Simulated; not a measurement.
# Monolayer InSe: surface electronic structure, part 2 of 4

Aim: the bands that angle-resolved photoemission would see on monolayer InSe, and the vacuum level. Spin–orbit coupling is left out of the bands unless a step names it.

What experiments report for this system:
- Band energy, depth of valence band inversion: VBM (along Gamma-K) above the upper valence band at Gamma: 50 meV (micro-ARPES; exfoliated monolayer under graphene; 100 K; Noisy data; graphene-covered monolayer; inversion depth small compared with its uncertainty). “Indirect to direct gap crossover in two-dimensional InSe revealed by ARPES”, 2019, arxiv:1901.06943.

DFT, PBEsol, plane-wave PAW, default files, scalar-relativistic.

So far: Set-up; Relaxation; Bands by layer.

## Step 3: Bands by layer (continued)

A(k,E), top over k along the path and E. Zero: valence-band maximum.

Ten even steps from '_' (0.00 eV⁻¹) to '@' (2.73 eV⁻¹), each cell a mean:
```
____________________..::......__..--------::::..::==::______
..............::::..__________..________..::::--::..........
______________....::..________....__________________________
..::::--------::..__..::..::::__..::::______________....::..
......__________..::____..____..::..::--==--::::----........
____________________....__..::______________....____________
________________________::..________________________________
____________________________________________________________
____________________________________________________________
__________..::..::::::--++==--::::....::____________________
____......______::==%%@@%%@@@@**++--..__............________
====::::____--++==++==______::++::::==++++======--------====
::::....--##++--==..____________----::::----++++**++--::::::
____::++++::::::__________________::::________......::::____
::----::____________..::::::....______::......____..::----::
::..__________::....__________..::::____________________..::
__________::::______________________....____________________
....::::::____________________________..::..__________......
....________....__________________....______::::--::..::....
::::::....__________..______....______......::....::::..::::
____________________________________________________________
____________________________________________________________
```
Columns: k along the path (Å⁻¹) from 0 to 2.48; rows upwards: E (eV) from -6.87 to 4.93.

A(k,E), middle over k along the path and E. Zero: valence-band maximum.

Ten even steps from '_' (0.01 eV⁻¹) to '@' (1.45 eV⁻¹), each cell a mean:
```
____________________--++::====..::==++++==----::--%%==______
##**++++**++==--::==::______..==..______::----==--::++**####
........____::==++::__________..::________________________..
--==++@@@@@@**--..__....__....__::==::______________::--==--
++**++::________....__________..::..==****++----++##**++**++
____________________....____..____________..----..__________
________________________..__________________________________
____________________________________________________________
____________________________________________________________
________..----------::::::::::--------==..__________________
__..----::________................______--==--::::--::..____
##++::..____........__________..____........::==========**##
--::..__..--::....______________............::--::::::--::--
____::====::::..__________________....______..::::......____
....::..____________..::::::..________::::--::....::::::....
..____________......__________......____________________....
__________....______________________..______________________
____......______________________________..__________________
__________::==++--..__________..::====..____........________
======--==::::::::++**++++++****--::::--====--------------==
____________________________________________________________
____________________________________________________________
```
Columns: k along the path (Å⁻¹) from 0 to 2.48; rows upwards: E (eV) from -6.87 to 4.93.

Peaks of A(k,E) at the labelled points: for each region the eleven nearest the zero at most, each over 6 % of that point's highest, and the highest may be left out; weight and spread sum the levels within three half widths or 0.3 eV, so near peaks share levels. Peaks of the spectral function, the first 40 of 81 rows:

```
point  weight on  E (eV)  A (1/eV)  weight near the peak  rms spread of levels (eV)
    K      total   -5.53     6.394                     1                          0
    K      total   -4.73     6.399                     1                          0
    K      total   -3.23     6.446                     1                          0
    K      total   -2.89     6.303                     1                          0
    K      total   -1.81     6.452                     1                          0
    K      total   -1.31     6.881                     2                      0.089
    K      total   -1.13     6.883                     2                      0.089
    K      total    2.51      6.41                     1                          0
    K      total    3.25     6.425                     1                          0
    K      total    4.05     6.353                     1                          0
    K        top   -5.53     2.155                 0.337                          0
    K        top   -4.73     2.881                 0.451                          0
    K        top   -3.23     2.711                  0.42                          0
    K        top   -2.89     2.874                 0.457                          0
    K        top   -1.81     2.464                 0.382                          0
    K        top   -1.31     2.929                 0.673                      0.085
    K        top   -1.13     1.707                 0.673                      0.085
    K        top    2.51     1.358                 0.211                          0
    K        top    3.25     2.159                 0.337                          0
    K        top    4.05     1.309                 0.205                          0
    K     middle   -5.53     2.083                 0.327                          0
    K     middle   -4.73     0.637                 0.098                          0
    K     middle   -3.23     1.025                  0.16                          0
    K     middle   -2.89     0.554                 0.085                          0
    K     middle   -1.81     1.523                 0.236                          0
    K     middle   -1.31     1.022                 0.654                      0.069
    K     middle   -1.13     3.469                 0.654                      0.069
    K     middle    2.51     3.693                 0.578                          0
    K     middle    3.25     2.106                 0.326                          0
    K     middle    4.05     3.735                  0.59                          0
    Γ      total   -5.47      6.36                     1                          0
    Γ      total   -3.05     6.152                     1                          0
    Γ      total   -0.49     16.48                     4                      0.041
    Γ      total   -0.43      16.3                     4                      0.041
    Γ      total   -0.07     6.808                     1                          0
    Γ      total    1.63     6.215                     1                          0
    Γ      total    2.77      6.38                     1                          0
    Γ        top   -5.47     1.208                  0.19                          0
    Γ        top   -3.05     2.415                 0.393                          0
    Γ        top   -0.49     7.827                 1.911                      0.041
```

The DOS has structure finer than the step of the table below, so its rows give means over 1 eV, whole bins alone (the curve runs from -16.0 to 6.00 eV). Peaks (eV: height): total -13.7: 34.4, -11.4: 6.76, -1.4: 7.53, 5.3: 10.2; Se 4p -2.7: 2.58, -2.2: 3.38, -1.4: 6.24, -0.8: 3.37; In 5p -2.7: 1.74, 2.7: 1.77, 4.3: 3.63, 5.3: 5.84; Se 4s -14.1: 1.39, -12.3: 1.36, -11.8: 2.53, -11.4: 4.70; In 5s -5.5: 2.45, -4.7: 1.16, 2.7: 1.07, 3.0: 1.76.

The DOS by E, zero at the valence-band maximum; means over each step; values in states/eV/cell:

```
E (eV)    total    Se 4p    In 5p    Se 4s    In 5s    In 4d
   -15   9.5e-5        0        0   1.2e-5        0   8.2e-5
   -14     16.8   0.0713   0.0829    0.470   0.0230     16.2
   -13     3.29  0.00811   0.0151   0.0880   0.0267     3.15
   -12     2.34   0.0218    0.315     1.53    0.157    0.313
   -11     1.55  0.00417    0.192     1.08   0.0241    0.246
   -10        0        0        0        0        0        0
    -9        0        0        0        0        0        0
    -8        0        0        0        0        0        0
    -7        0        0        0        0        0        0
    -6    0.745    0.253   0.0453   0.0191    0.420  0.00342
    -5     2.18    0.791    0.315    0.111    0.943  0.00847
    -4    0.683    0.344   0.0599   0.0516    0.218  0.00402
    -3     1.85     1.04    0.543   0.0696    0.174  0.00831
    -2     3.77     2.80    0.798   0.0436   0.0731   0.0271
    -1     3.58     2.67    0.725   0.0254    0.109   0.0269
     0     1.18    0.843    0.217  0.00650   0.0862  0.00678
     1  0.00661  0.00211  0.00127  0.00101  0.00212        0
     2    0.734    0.218    0.285   0.0477    0.144  0.00267
     3     3.16     1.07    0.875    0.116    0.956  0.00850
     4     1.85    0.297     1.15   0.0990   0.0918  0.00385
     5     4.00    0.702     2.23    0.100    0.240  0.00553
```

Simulated valence spectra by photon energy, shown to 13 eV, since a deeper line would dwarf them at some energies; the 100 % can be that line's tail at the edge; this run's widths, added to any smearing of the DOS itself: Gaussian 0.35 eV, Lorentzian 0.05 eV. The intensity by binding energy, zero at the valence-band maximum; values in % of the maximum within 13 eV:

```
binding energy (eV)  21.2 eV  60 eV  400 eV  1486.7 eV  9251.7 eV
               -1.0    0.305  0.122   0.283      0.263      0.119
               -0.5     1.05  0.248   0.858      0.802      0.371
                0.0     22.7   3.76    17.6       16.5       7.95
                0.5     33.8   5.93    26.2       24.6       11.4
                1.0     38.7   6.74    30.0       28.3       13.0
                1.5     99.5   16.8    75.2       69.0       27.7
                2.0     50.6   8.78    38.8       36.3       15.7
                2.5     34.8   6.07    27.4       26.4       13.0
                3.0     18.4   4.22    16.3       16.0       10.3
                3.5     5.44   1.82    5.82       5.84       4.93
                4.0     8.71   3.07    9.85       10.0       9.22
                4.5     13.8   3.67    14.1       14.4       12.8
                5.0     11.1   3.76    13.1       13.9       14.3
                5.5     20.7   10.0    31.7       35.4       43.7
                6.0     1.74  0.911    2.49       2.69       3.04
                6.5    0.201  0.367   0.435      0.429      0.328
                7.0    0.113  0.381   0.349      0.329      0.191
                7.5   0.0776  0.429   0.346      0.317      0.153
                8.0   0.0585  0.502   0.376      0.341      0.146
                8.5   0.0464  0.605   0.434      0.391      0.158
                9.0   0.0380  0.751   0.527      0.474      0.191
                9.5   0.0319  0.969   0.678      0.610      0.258
               10.0   0.0273   1.33   0.944      0.857      0.407
               10.5        -   2.11    1.59       1.47      0.874
               11.0        -   16.5    15.8       15.6       14.7
               11.5        -   97.3    97.4       97.5       97.6
               12.0        -   49.5    49.6       49.8       49.8
               12.5        -   29.4    27.8       27.6       26.1
```

Maxima picked by a test of local sharpness, so broad peaks and shoulders can be missing; peaks within 0.45 eV of a curve's cut are left out. Valence peaks, by row:

```csv
photon energy (eV),binding energy (eV),height (% of the maximum within 13 eV),main shell,its share (%)
21.2,5.473,21.1,Se 4p,94.91
21.2,4.723,19.97,Se 4p,96.56
21.2,2.673,37.66,Se 4p,92.32
21.2,1.523,100,Se 4p,97.5
21.2,0.7729,47.41,Se 4p,95.39
60,13.67,2339,In 4d,99.86
60,11.42,100,In 4d,61.24
60,5.423,10.65,In 5s,35.81
60,4.723,4.877,Se 4p,45.4
60,2.673,6.627,Se 4p,60.24
60,1.523,16.88,Se 4p,66.32
60,0.7729,8.309,Se 4p,62.5
400,13.67,1401,In 4d,99.54
400,11.42,100,Se 4s,61.24
400,5.423,32.91,Se 4p,42.06
400,4.723,19.95,Se 4p,68.14
400,2.673,30.02,Se 4p,81.63
400,1.523,75.64,Se 4p,90.87
400,0.7729,36.88,Se 4p,86.45
1487,13.67,1198,In 4d,99.44
1487,11.42,100,Se 4s,65.53
1487,5.423,36.82,In 5s,46.5
1487,4.723,20.49,Se 4p,58.91
1487,2.673,29.3,Se 4p,74.3
1487,1.523,69.4,Se 4p,87.95
1487,0.7729,34.9,Se 4p,81.13
9252,13.72,167.7,In 4d,93.74
9252,11.42,100,Se 4s,92.36
9252,5.423,45.77,In 5s,72.63
9252,4.723,18.19,In 5s,66.22
9252,3.923,9.449,In 5s,53.23
9252,3.173,11.54,In 5s,43.18
9252,2.673,15.22,Se 4p,48.62
9252,1.523,27.95,Se 4p,74.25
9252,0.7729,16.41,Se 4p,58.67
```

From the valence-band maximum. The planar mean, electrostatic potential by z:

z (Å), planar mean, electrostatic potential (eV) and a bar from the least value:
```
      0.0       5.98 ##############################
      0.5       5.98 ##############################
      1.0       5.98 ##############################
      1.5       5.98 ##############################
      2.0       5.98 ##############################
      2.5       5.98 ##############################
      3.0       5.98 ##############################
      3.5       5.98 ##############################
      4.0       5.98 ##############################
      4.5       5.98 ##############################
      5.0       5.96 ##############################
      5.5       5.89 ##############################
      6.0       5.56 #############################
      6.5       4.14 ##########################
      7.0      -0.01 ################
      7.5      -2.01 ###########
      8.0      -4.82 ####
      8.5      -6.64 
      9.0      -5.90 ##
      9.5      -1.19 #############
     10.0       2.86 #######################
     10.5       2.28 #####################
     11.0      -2.87 #########
     11.5      -6.43 #
     12.0      -6.59 
     12.5      -3.75 #######
     13.0      -1.53 ############
     13.5       1.01 ##################
     14.0       4.79 ###########################
     14.5       5.71 #############################
     15.0       5.92 ##############################
     15.5       5.97 ##############################
     16.0       5.98 ##############################
     16.5       5.98 ##############################
     17.0       5.98 ##############################
     17.5       5.98 ##############################
     18.0       5.98 ##############################
     18.5       5.98 ##############################
     19.0       5.98 ##############################
     19.5       5.98 ##############################
     20.0       5.98 ##############################
```

Shapes are the site's partial DOS without matrix elements, which overweights lines from ligand s bands. Table of intensity by emission energy less the core level's binding energy, zero at the valence-band maximum; read off at these points; values in % of the unpolarised maximum:

| emission energy less the core level's binding energy (eV) | Se K-beta valence | Se K-beta valence, E along x | Se K-beta valence, E along y | Se K-beta valence, E along z | Se L3-N1 |
| --- | --- | --- | --- | --- | --- |
| -15.0 | 2.00 | 1.98 | 1.98 | 2.03 | 8.46 |
| -14.0 | 2.89 | 2.93 | 2.93 | 2.83 | 28.4 |
| -13.0 | 3.00 | 3.11 | 3.11 | 2.77 | 27.7 |
| -12.0 | 3.06 | 3.21 | 3.21 | 2.75 | 82.7 |
| -11.0 | 3.30 | 3.47 | 3.47 | 2.98 | 58.3 |
| -10.0 | 3.91 | 4.09 | 4.09 | 3.53 | 12.5 |
| -9.0 | 5.14 | 5.45 | 5.45 | 4.53 | 5.13 |
| -8.0 | 7.45 | 8.05 | 8.05 | 6.25 | 2.97 |
| -7.0 | 12.2 | 13.6 | 13.6 | 9.43 | 2.36 |
| -6.0 | 22.5 | 25.9 | 25.9 | 15.9 | 3.91 |
| -5.0 | 34.7 | 39.8 | 39.8 | 24.5 | 6.08 |
| -4.0 | 44.0 | 46.8 | 46.8 | 38.5 | 4.74 |
| -3.0 | 65.6 | 63.9 | 63.9 | 69.1 | 4.59 |
| -2.0 | 95.1 | 88.7 | 88.7 | 108 | 3.59 |
| -1.6 | 100.0 | 92.2 | 92.2 | 116 | 3.48 |
| -1.5 | 99.8 | 91.9 | 91.9 | 116 | 3.34 |
| -1.0 | 91.5 | 83.7 | 83.7 | 107 | 2.35 |
| 0.0 | 56.8 | 48.1 | 48.1 | 74.2 | 1.13 |
| 1.0 | 28.0 | 23.1 | 23.1 | 37.6 | 0.541 |

Window up to 6.0 eV. Shell moments, by row:

```
element  shell  occupied states an atom  centre of occupied part (eV)  rms width of occupied part (eV)  centre up to the window's top (eV)  rms width up to the window's top (eV)
     Se     4s                    1.745                        -11.27                            2.616                              -9.811                                  5.122
     Se     4p                    4.428                        -2.203                            1.883                             -0.9667                                   2.98
     In     5s                    1.128                        -5.197                            2.814                              -1.845                                  4.759
     In     5p                    1.654                        -4.002                            4.035                              0.9797                                  4.927
     In     4d                    9.985                        -13.62                            0.862                              -13.61                                   1.03
```

Recipe: projected DOS times atomic cross section and asymmetry factor (linear light, 0° from the polarisation), occupied states only, Fermi edge at 300 K, a Lorentzian width of 0.05 eV growing by 0 eV per eV of binding energy, and a resolution of 0.35 eV. Each atom is damped by exp[−depth/(λ cos θ)], θ = 75° from the normal, λ from the universal curve. Curves are cut 10 eV under the photon energy, above any shell that the free atom's threshold puts out of reach, or at the lower edge of the window: 10.4 eV at 21.2 eV, 16 eV at 60 eV, 16 eV at 400 eV, 16 eV at 1486.7 eV and 16 eV at 9251.7 eV. Matrix elements of the solid and inelastic losses aren't modelled, nor non-dipole terms, which matter above 3 keV.

How the area divides among the shells (%):

```csv
shell,21.2 eV,60 eV,400 eV,1486.7 eV,9251.7 eV
Se 4s,0.0,2.5,5.7,6.9,34.5
Se 4p,96.0,1.1,9.7,9.8,11.7
In 5s,0.0,0.3,1.2,1.9,12.9
In 5p,4.0,0.1,0.6,1.2,3.5
In 4d,0.0,96.1,82.8,80.2,37.4
```

Regions along c: top from 11.5 to 16.8 Å, middle from 8.9 to 11.5 Å. The top region's edge passes close to a layer, so the weights are only a guide.

States with weight above 0.08 nearest the zero at K of the zone, within the window kept, -5.7 to 5.0 eV (levels that the program groups as degenerate share a row):

```csv
E (eV),"weight, total","weight, top","weight, middle"
-5.53,1.00,0.34,0.33
-4.74,1.00,0.45,0.10
-3.23,1.00,0.42,0.16
-2.88,1.00,0.46,0.09
-1.81,1.00,0.38,0.24
-1.31,1.00,0.44,0.12
-1.13,1.00,0.23,0.53
2.51,1.00,0.21,0.58
3.25,1.00,0.34,0.33
4.05,1.00,0.20,0.59
```

States with weight above 0.08 nearest the zero at Γ of the zone, within the window kept, -5.7 to 5.0 eV (levels that the program groups as degenerate share a row):

```
E (eV)  weight, total  weight, top  weight, middle
 -5.47           1.00         0.19            0.62
 -3.06           1.00         0.39            0.21
 -0.50           2.00         0.95            0.10
 -0.42           2.00         0.96            0.07
 -0.07           1.00         0.38            0.24
  1.62           1.00         0.44            0.13
  2.77           1.00         0.43            0.13
```

States with weight above 0.08 nearest the zero at M of the zone, within the window kept, -5.7 to 5.0 eV (levels that the program groups as degenerate share a row):

| E (eV) | weight, total | weight, top | weight, middle |
| --- | --- | --- | --- |
| -4.93 | 1.00 | 0.45 | 0.10 |
| -2.60 | 1.00 | 0.31 | 0.37 |
| -1.59 | 1.00 | 0.45 | 0.10 |
| -1.58 | 1.00 | 0.43 | 0.14 |
| -1.40 | 1.00 | 0.47 | 0.06 |
| -0.98 | 1.00 | 0.28 | 0.44 |
| 2.26 | 1.00 | 0.30 | 0.41 |
| 2.37 | 1.00 | 0.39 | 0.21 |
| 4.18 | 1.00 | 0.36 | 0.28 |
| 4.50 | 1.00 | 0.36 | 0.27 |

The largest force component on a free atom is 0.063 eV/Å. The relaxation held a dispersion term that this run leaves out, so the two needn't agree; the term doesn't enter the levels.

The run (SCF, states at listed k-points and DOS, PBEsol, InSe, 4 atoms, k-mesh 6×6×1, cutoff 420 eV) took 10 s on 4 threads of Arm Neoverse V2, shared host.

(Part 2 of 4 ends here.)

[Logs are printed without paths, hosts, clocks, repeated set-up lines and the standing remarks that a program may print on its own settings, such as how far it seeks lower states.]

[Hosts, paths, dates, database ids (printed as entryN), source tags and the programs' standing remarks are cut or masked in the printed files.]

[Maps of the electrostatic potential energy from the program leave out the sawtooth potential of an applied field or a dipole correction, so their vacuum need not be flat; work functions include it.]
